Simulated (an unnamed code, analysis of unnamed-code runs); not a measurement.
# Vibrations at H_i in Li2ZnCl4 (Fd-3m)

Which modes are local to H_i in Li2ZnCl4 (Fd-3m), and how do they shift with mass?

Main program and level: unnamed code; plane-wave PAW DFT, PBEsol; finite-displacement force constants among the atoms nearest to a defect, the others at rest; PAW set soft_1.

## Step 1: Starting point

The cell holds 57 atoms: 16 Li, 8 Zn, 32 Cl and 1 H. Cell: a = 10.232 Å, b = 10.232 Å, c = 10.232 Å, α = 90.0°, β = 90.0°, γ = 90.0°. It derives from Li2ZnCl4 (space group Fd-3m). Nearest the centre at fractional (0.314, 0.686, 0.686): H57 at 0.88 Å, Cl26 at 1.07 Å, Cl34 at 2.57 Å, Zn22 at 2.60 Å, Cl50 at 3.00 Å, Cl54 at 3.00 Å, Li12 at 3.45 Å, Li1 at 3.50 Å. The cell carries charge +1.

The cell's shortest repeat is 10.2 Å.

## Step 2: Vibrational modes, charge +1

Forces under small displacements give the force constants. A mode that lives on the defect needs only the atoms around it, at up to six displacements each.

The 7 atoms nearest to the defect's light atom are displaced in turn, the others stay at rest.

phon.qp1/input.yaml

```yaml
crystal:
  lattice:
    - [10.23227833, 0.0, 0.0]
    - [0.0, 10.23227833, 0.0]
    - [0.0, 0.0, 10.23227833]
  atoms:
    - { symbol: Li, position: [0.37981705475, 0.35544672047, 0.62486806616] }
    - { symbol: Li, position: [0.37954635416, 0.87470284217, 0.12797086596] }
    - { symbol: Li, position: [0.87373788721, 0.37746551384, 0.128574812] }
    - { symbol: Li, position: [0.87041708731, 0.87592683046, 0.60361555696] }
    - { symbol: Li, position: [0.37954309422, 0.12794869378, 0.8747158344] }
    - { symbol: Li, position: [0.37983960969, 0.62475953306, 0.35533458681] }
    - { symbol: Li, position: [0.87371781826, 0.12845124373, 0.37755390386] }
    - { symbol: Li, position: [0.87040320849, 0.60358286939, 0.8759217336] }
    - { symbol: Li, position: [0.12150408638, 0.12884908789, 0.6151714193] }
    - { symbol: Li, position: [0.12143355552, 0.61515375152, 0.12892685001] }
    - { symbol: Li, position: [0.61938906346, 0.12508788716, 0.12515471417] }
    - { symbol: Li, position: [0.63796324105, 0.61917242935, 0.61916490297] }
    - { symbol: Li, position: [0.12568024692, 0.36618697353, 0.8729276223] }
    - { symbol: Li, position: [0.12575336628, 0.8729205652, 0.36628022912] }
    - { symbol: Li, position: [0.62528209741, 0.37354977437, 0.37364217372] }
    - { symbol: Li, position: [0.62562156641, 0.87120826544, 0.87119715837] }
    - { symbol: Zn, position: [0.00758265354, 0.01795682333, 0.01802858063] }
    - { symbol: Zn, position: [0.00382714836, 0.49958937095, 0.49962087667] }
    - { symbol: Zn, position: [0.50139189421, -0.00318958901, 0.4985821467] }
    - { symbol: Zn, position: [0.5014389423, 0.49854440432, -0.00314849925] }
    - { symbol: Zn, position: [0.25320634849, 0.25052054635, 0.25054402586] }
    - { symbol: Zn, position: [0.13526044192, 0.81368393708, 0.81377649352] }
    - { symbol: Zn, position: [0.74650443463, 0.24513276208, 0.74764757913] }
    - { symbol: Zn, position: [0.74651028516, 0.74760545199, 0.24515685661] }
    - { symbol: Cl, position: [0.37848159933, 0.11964103522, 0.11966199648] }
    - { symbol: Cl, position: [0.38212650593, 0.629963514, 0.63014470252] }
    - { symbol: Cl, position: [0.87636437475, 0.11987018086, 0.61956060307] }
    - { symbol: Cl, position: [0.87635636469, 0.6194771717, 0.1198876909] }
    - { symbol: Cl, position: [0.37391858648, 0.36990088179, 0.86861093082] }
    - { symbol: Cl, position: [0.37392903114, 0.86857289397, 0.36990266982] }
    - { symbol: Cl, position: [0.87188889572, 0.37341323431, 0.37349529125] }
    - { symbol: Cl, position: [0.91014001265, 0.87236798277, 0.87245427743] }
    - { symbol: Cl, position: [0.37871691893, 0.38068205001, 0.3806998954] }
    - { symbol: Cl, position: [0.35122320835, 0.86113989384, 0.86128082489] }
    - { symbol: Cl, position: [0.87700335115, 0.36757083392, 0.87851150512] }
    - { symbol: Cl, position: [0.87702034428, 0.87844205638, 0.36759073032] }
    - { symbol: Cl, position: [0.37057764607, 0.12056662668, 0.62869180583] }
    - { symbol: Cl, position: [0.37054550902, 0.62866077879, 0.12052964943] }
    - { symbol: Cl, position: [0.86593444545, 0.13287876268, 0.1329914001] }
    - { symbol: Cl, position: [0.87707814279, 0.62964056021, 0.62966976638] }
    - { symbol: Cl, position: [0.13241699725, 0.37094598645, 0.62750436739] }
    - { symbol: Cl, position: [0.13360510883, 0.87102999767, 0.12606690394] }
    - { symbol: Cl, position: [0.62705147224, 0.37076885604, 0.12690965117] }
    - { symbol: Cl, position: [0.63024756993, 0.86865903215, 0.6294154327] }
    - { symbol: Cl, position: [0.13362650393, 0.12597705032, 0.87111980175] }
    - { symbol: Cl, position: [0.13242866424, 0.62745630381, 0.37099048146] }
    - { symbol: Cl, position: [0.62705669115, 0.12685396307, 0.37082387653] }
    - { symbol: Cl, position: [0.63023461548, 0.62938606655, 0.86866107592] }
    - { symbol: Cl, position: [0.12226517416, 0.37357252337, 0.12021715771] }
    - { symbol: Cl, position: [0.11357244566, 0.8847255116, 0.60872327679] }
    - { symbol: Cl, position: [0.62041089301, 0.37686437861, 0.62126014403] }
    - { symbol: Cl, position: [0.62181813503, 0.87642615266, 0.11203863553] }
    - { symbol: Cl, position: [0.12227693541, 0.12019514027, 0.37359240705] }
    - { symbol: Cl, position: [0.11354365171, 0.60861325121, 0.88481308291] }
    - { symbol: Cl, position: [0.62180636432, 0.11203769443, 0.87648878525] }
    - { symbol: Cl, position: [0.62041040809, 0.62120004111, 0.3768595775] }
    - { symbol: H, position: [0.38192576911, 0.72334945164, 0.72368608085] }
  host:
    repeats: [1, 1, 1]
    atoms:
      - { symbol: Li, position: [0.375, 0.375, 0.625] }
      - { symbol: Li, position: [0.375, 0.875, 0.125] }
      # ... 54 more atoms of the perfect host
total_charge: 1
basis:
  ecutwfc: 420
  xc_grid: 2
hamiltonian:
  xc: pbesol
  pseudopotentials: { kind: paw, paw: { folder: soft_1 }, xc_functional: pbe }
kpoints:
  mp_grid: { grid: [1, 1, 1] }
scf:
  occupations: { method: fermi_dirac, width: 0.01 }
  max_iter: 100
output: {}
checkpoint:
  read: "../qp1.relax_smeared.run"
  write: "../phon.qp1.run"
  compress: false
  write_wavefunctions: false
  write_every: 100000
phonons:
  supercell: [1, 1, 1]
  displaced_sites: [11, 21, 25, 33, 43, 47, 56]
```

Run with:

```bash
$ dft run input.yaml --threads 4 --pin off --max-ram 7536MiB --backend cpu --events-out ev --progress --plain --runs-dir out
```

Numbers of over 12 decimals in the logs are rounded to 6 here.

Log:

```text
[... repeated set-up lines and file paths are left out, and long positions are rounded to six places ...]
Engine: dft, aarch64-unknown-linux-gnu
Pseudopotentials: kind: paw
Pseudopotential: Li, paw, valence charge 3, recommended cutoff 420 eV (normal), soft_1/Li.paw
Pseudopotential: Zn, paw, valence charge 12, recommended cutoff 420 eV (normal), soft_1/Zn.paw
Pseudopotential: Cl, paw, valence charge 7, recommended cutoff 420 eV (normal), soft_1/Cl.paw
Pseudopotential: H, paw, valence charge 1, recommended cutoff 420 eV (normal), soft_1/H.paw
Functional definition: PBEsol
  exchange = pbesol_x
  correlation = pbesol_c
Crystal: 57 atoms, lattice volume = 1071.315 Å³
Basis set: ecut = 420 eV, 20863 PW (Γ), exchange–correlation on 144×144×144 points (8 copies of the dense FFT grid, shifted against one another)
Bands: 241, of which v1, the nominal top of the filled ones, is band 184 counted from 1 (183 counted from 0)
Symmetry: 1 space group operations
k-points: 1
Non-local potential: Li, projectors of the file, l = 0: 3, l = 1: 2, l = 2: 1
Non-local potential: Zn, projectors of the file, l = 0: 2, l = 1: 2, l = 2: 3, l = 3: 1
Non-local potential: Cl, projectors of the file, l = 0: 2, l = 1: 2, l = 2: 1
Non-local potential: H, projectors of the file, l = 0: 2, l = 1: 1
PAW form: soft (Blöchl's): semilocal exchange-correlation on the pseudo side does not see the compensation charge
PAW frozen core: Zn, regenerated for the run's functional, and the local potential with it (the file was generated under x = pbe(κ = 0.804, μ = 0.219515), c = pbe(β = 0.066725))
PAW frozen core: Cl, regenerated for the run's functional, and the local potential with it (the file was generated under x = pbe(κ = 0.804, μ = 0.219515), c = pbe(β = 0.066725))
PAW one-centre angular grid: Li, 110 points (default); XC on 64 Gauss nodes
PAW one-centre angular grid: Zn, 590 points (default); XC on 64 Gauss nodes
PAW one-centre angular grid: Cl, 110 points (default); XC on 64 Gauss nodes
PAW one-centre angular grid: H, 110 points (default); XC on 64 Gauss nodes
Initial density: read from a saved state, or passed on in memory by an earlier SCF of this step, an earlier step, the calling program or the single point that the run made first
Stability of the state it starts from, as read at its close in the unpolarized treatment: not read negative (Ritz values of 1 − χ₀K, real part plus size of imaginary part, from 1.1 to 1.3, by its mixing steps under no symmetry)
Initial wavefunctions: those read from a saved state, or passed on in memory by an earlier step or the calling program
Functional: x = pbesol(κ = 0.804, μ = 0.123457), c = pbesol(β = 0.046)
iter 1 solved again at ethr=3.54e-12 eV; its pass at ethr=3.10e-3 eV (dr2=1.30e-8 eV) is discarded
SCF iter   1: F=—  HF=-63545.345569 eV  |F-HF|=—  |Δ(HF+E_count)|=         —  Δρ=1.06e-6  dr2=1.29e-8  ethr=3.54e-12  ⟨swp⟩=3.0  Hψ=675  notcnv=0
preconditioner: auto → Resta (q_TF=auto, 2.283 Å⁻¹)  ε∞=3.7  [insulator: Δε(μ)=4.187 eV  Ē_g=12.625 eV  σ=0.010 eV  W_gap=1.00  n_scr=202 (ndim 8)  ℏωp=20.8 eV  f_vac=0.012  D(μ)=0.00/eV (n_scr^D=0)  ε∞_Penn≈3.7]
SCF iter   2: F=—  HF=-63545.345569 eV  |F-HF|=—  |Δ(HF+E_count)|=   8.35e-9  Δρ=6.62e-7  dr2=6.04e-9  ethr=3.52e-12  ⟨swp⟩=2.0  Hψ=342  notcnv=0
SCF iter   3: F=—  HF=-63545.345569 eV  |F-HF|=—  |Δ(HF+E_count)|=   7.20e-9  Δρ=4.95e-7  dr2=1.55e-9  ethr=1.64e-12  ⟨swp⟩=2.0  Hψ=417  notcnv=0
SCF iter   4: F=—  HF=-63545.345569 eV  |F-HF|=—  |Δ(HF+E_count)|=  5.31e-10  Δρ=9.78e-8  dr2=8.57e-11  ethr=1.00e-12  ⟨swp⟩=2.0  Hψ=336  notcnv=0
SCF iter   5: F=-63545.345569 eV  HF=-63545.345569 eV  |F-HF|=0.00e0  |Δ(HF+E_count)|=  1.46e-11  Δρ=3.14e-8  dr2=9.48e-12  ethr=1.00e-12  ⟨swp⟩=4.0  Hψ=780  notcnv=0
SCF 1 converged in 5 iterations: F = -63545.345569 eV  dr2 = 9.48e-12
[...]
SCF 8 converged in 9 iterations: F = -63545.345549 eV  dr2 = 2.87e-12
[...]
SCF 9 converged in 10 iterations: F = -63545.345554 eV  dr2 = 2.43e-12
[...]
SCF 10 converged in 8 iterations: F = -63545.345562 eV  dr2 = 5.00e-12
[...]
SCF 11 converged in 10 iterations: F = -63545.345560 eV  dr2 = 2.37e-12
[...]
SCF 12 converged in 8 iterations: F = -63545.345559 eV  dr2 = 5.22e-12
[...]
SCF 13 converged in 10 iterations: F = -63545.345563 eV  dr2 = 2.82e-12
[...]
SCF 14 converged in 9 iterations: F = -63545.345561 eV  dr2 = 3.78e-12
[...]
SCF 39 converged in 10 iterations: F = -63545.345564 eV  dr2 = 9.62e-13
[...]
SCF 40 converged in 9 iterations: F = -63545.345563 eV  dr2 = 3.49e-12
[...]
SCF 41 converged in 10 iterations: F = -63545.345563 eV  dr2 = 9.08e-13
[...]
SCF 42 converged in 9 iterations: F = -63545.345564 eV  dr2 = 3.47e-12
[...]
SCF 43 converged in 10 iterations: F = -63545.345563 eV  dr2 = 9.00e-13
SCF converged after 5 iterations
Free energy (F): -63545.345569 eV
Harris-Foulkes:  -63545.345569 eV  (|F-HF|=0.00e0)
Internal energy: -63545.345569 eV  (E = F + TS)
E sigma→0 (E₀):  -63545.345569 eV
Fermi energy:    4.287717 eV
--- Per-component energies (eV) ---
  E_band       = -2113.601214
  E_kinetic    = 6333.493825
  E_local      = -28367.570722  (includes V_loc(G=0)·N_el)
  E_nonlocal   = 7293.313671
  E_hartree    = 10342.796256
  E_xc         = -4169.672584
  E_vxc        = -4310.740309  (∫ρ·V_xc dr)
  E_paw        = -35791.167545  (= ΣΔE_a)
  E_vpaw       = -3747.694764  (= ΣTr[D̂ρ^β])
  E_aug_tail   = 0.004774  (compensation charges beyond the density's cutoff)
  E_ewald      = -19195.431920
  E_core_change = 8.888677  (= ΣΔE_core)
  E_smearing   = -0.000000  (= −TS)
  E_closure    = -0.000000  (closes the sum)
  E_deformation_potential = 10.789883  (in the stress; not in F)
  Σ components = -63545.345569   (vs F -63545.345569, Δ=0.00e0)
--- Forces (eV/Å), atoms counted from 1 ---
  atom   1  Li    -0.00020770    -0.00059477    -0.00069677
  atom   2  Li    -0.00046313     0.00022313     0.00010971
  [... 3 atoms left out ...]
  atom   6  Li    -0.00034175    -0.00044624    -0.00005526
  [... 5 atoms left out ...]
  atom  12  Li    -0.00044242    -0.00007563     0.00014007
  [... 9 atoms left out ...]
  atom  22  Zn     0.00005916     0.00250952     0.00430863
  [... 3 atoms left out ...]
  atom  26  Cl     0.00014268     0.00639137     0.00408572
  [... 7 atoms left out ...]
  atom  34  Cl    -0.00096981     0.00034667    -0.00074176
  [... 11 atoms left out ...]
  atom  46  Cl     0.00006223     0.00031813     0.00012086
  [... 3 atoms left out ...]
  atom  50  Cl    -0.00001829    -0.00063996    -0.00233439
  [... 3 atoms left out ...]
  atom  54  Cl     0.00023649     0.00043318    -0.00221967
  [... 2 atoms left out ...]
  atom  57  H     -0.00141939    -0.00560562    -0.00626047
  max |Σ_I F_I| component: 9.24e-6 eV/Å
--- Band table (eV) ---
  k-point 0: bands = ["-40.9845", "-40.6652", "-40.6647", "-40.6560", [... 233 left out ...] "11.9462", "11.9734", "12.0013", "12.0149"]
--- Phonons: 42 displaced members + reference (amplitude 0.0025 Å, Σ member SCF iterations 391) ---
  symmetry images taken by strict's conditions (phonons.symmetry_images: auto; settled by no image being taken that strict refuses)
  force constants formed among 7 of 57 sites (Li 11, Zn 21, Cl 25, Cl 33, Cl 43, Cl 47, H 56); the other 50 at rest. The modes move the named sites alone.
  the frequencies, the zero-point energy and the sums are of the block with the acoustic sum rule laid on its rows. Row sums over every site: 2.8e-4 eV/Å² at the most
  transpose residual: 3.6e-5 eV/Å²
  largest component of a force at the reference: 6.4e-3 eV/Å on a named site, 2.4e-3 eV/Å on a site at rest
  frequencies among the named sites at Γ of the cell (cm⁻¹): 83.14 87.23 100.65 105.43 112.37 122.46 137.26 138.33 141.36 145.25 162.84 213.88 222.31 238.09 243.34 244.24 250.47 299.93 492.88 590.99 2140.25
  unstable modes among the named sites: 0
  frequencies as built, with no sum rule (cm⁻¹): 83.14 87.23 100.65 105.43 112.37 122.46 137.26 138.32 141.36 145.25 162.84 213.88 222.31 238.09 243.34 244.24 250.46 299.92 492.88 590.97 2140.24
  zero-point energy: 0.388859 eV/cell   skipped modes (ω ≤ 0): 0
  not written: the harmonic force-constant file, the file of eigenvectors (these modes' are written with the force constants), the density of states and the dispersion, which are of every site
```

The job ended after 8 min (4 threads of Arm Neoverse N1, shared host; peak memory 1.2 GiB; 30 min of CPU time).

Frequencies (cm⁻¹): 83, 87, 101, 105, 112, 122, 137, 138, 141, 145, 163, 214, 222, 238, 243, 244, 250, 300, 493, 591, 2140.

The highest modes, neighbours within 0.3 cm⁻¹ together, with the atoms that hold the largest share of the mass-weighted motion:

| mode (cm⁻¹) | modes | mostly on | share |
| --- | --- | --- | --- |
| 2140 | 1 | H57 | 0.97 |
| 591 | 1 | H57 | 0.99 |
| 493 | 1 | H57 | 0.97 |
| 300 | 1 | Li12 | 0.97 |
| 250 | 1 | Li12 | 0.80 |
| 244 | 1 | 3 Cl atoms | 0.76 |
| 243 | 1 | 3 Cl atoms | 0.77 |
| 238 | 1 | Li12 | 0.91 |
| 222 | 1 | 2 Cl atoms | 0.92 |
| 214 | 1 | Zn22 | 1.00 |
| 163 | 1 | 4 Cl atoms | 0.95 |
| 145 | 1 | 4 Cl atoms | 0.97 |

Displacements in the mode at 2140 cm⁻¹, the longest set to 1:

| atom | x | y | z |
| --- | --- | --- | --- |
| H57 | 0.01 | 0.71 | 0.71 |
| Cl26 | 0.00 | -0.02 | -0.02 |

The same force constants with one atom's mass changed (harmonic; one of equivalent atoms and modes; a selection: the three modes with most weight on each atom were tried, and rows pass where the shift fits the atom's share). 0.113 u is the muon, whose zero-point motion makes the harmonic value poor.

| atom | mass (u) | new mass (u) | mode (cm⁻¹) | with the new mass (cm⁻¹) | old over new |
| --- | --- | --- | --- | --- | --- |
| Cl34 | 35.450 | 36.966 | 122 | 120 | 1.017 |
| Cl26 | 35.450 | 36.966 | 105 | 104 | 1.015 |
| Cl26 | 35.450 | 36.966 | 87 | 86 | 1.015 |
| Cl26 | 35.450 | 36.966 | 83 | 82 | 1.012 |
| Cl34 | 35.450 | 36.966 | 83 | 82 | 1.007 |
| H57 | 1.008 | 0.113 | 2140 | 6290 | 0.340 |
| H57 | 1.008 | 0.113 | 591 | 1752 | 0.337 |
| H57 | 1.008 | 0.113 | 493 | 1452 | 0.340 |
| H57 | 1.008 | 2.014 | 2140 | 1538 | 1.391 |
| H57 | 1.008 | 2.014 | 591 | 422 | 1.401 |
| H57 | 1.008 | 2.014 | 493 | 354 | 1.393 |
| H57 | 1.008 | 3.016 | 2140 | 1277 | 1.676 |
| H57 | 1.008 | 3.016 | 591 | 349 | 1.693 |
| H57 | 1.008 | 3.016 | 493 | 294 | 1.677 |

## Step 3: Summary of results

```
atoms displaced      : 7
highest modes        : 2140, 591, 493, 300 cm⁻¹
highest mode lies on : H57, share 0.97
```

**Reading.** The highest mode among the displaced atoms lies at 2140 cm⁻¹, with a share of 0.97 on H57. More than 3 % above the host's highest zone-centre mode (369 cm⁻¹, from a linear-response run of the host's unit cell, which may be at another functional or a lower cutoff, so it is good to some per cent) lie 2140 cm⁻¹ (H57), 591 cm⁻¹ (H57), 493 cm⁻¹ (H57). A mode above the host's spectrum can't spread into the crystal, and holding atoms can only lower the highest mode, so that one is local unless the host has higher modes off the zone centre. In the relaxed cell the nearest neighbours of H57 are Cl26 at 1.35 Å, Cl34 at 2.02 Å and Zn22 at 2.84 Å. Deuterium moves the 2140 cm⁻¹ mode to 1538 cm⁻¹, a ratio of 1.391 against √2 = 1.414 for a hydrogen on a fixed wall. These values are harmonic: anharmonicity lowers a free stretch of hydrogen by some per cent, and for hydrogen in a short hydrogen bond or a bridge it is much larger. Limits: harmonic modes at zero temperature, the far atoms held, one cell of 57 atoms sampled at the zone centre, and PBEsol's own bond lengths, which move frequencies by a few per cent.

[Logs are printed without paths, hosts, clocks, repeated set-up lines and the standing remarks that a program may print on its own settings, such as how far it seeks lower states.]

[Hosts, paths, dates, database ids (printed as entryN), source tags and the programs' standing remarks are cut or masked in the printed files.]

[For some hosts the program warned that the k-mesh of the response run may be too coarse for force constants and the static dielectric constant; such warnings are not shown here.]
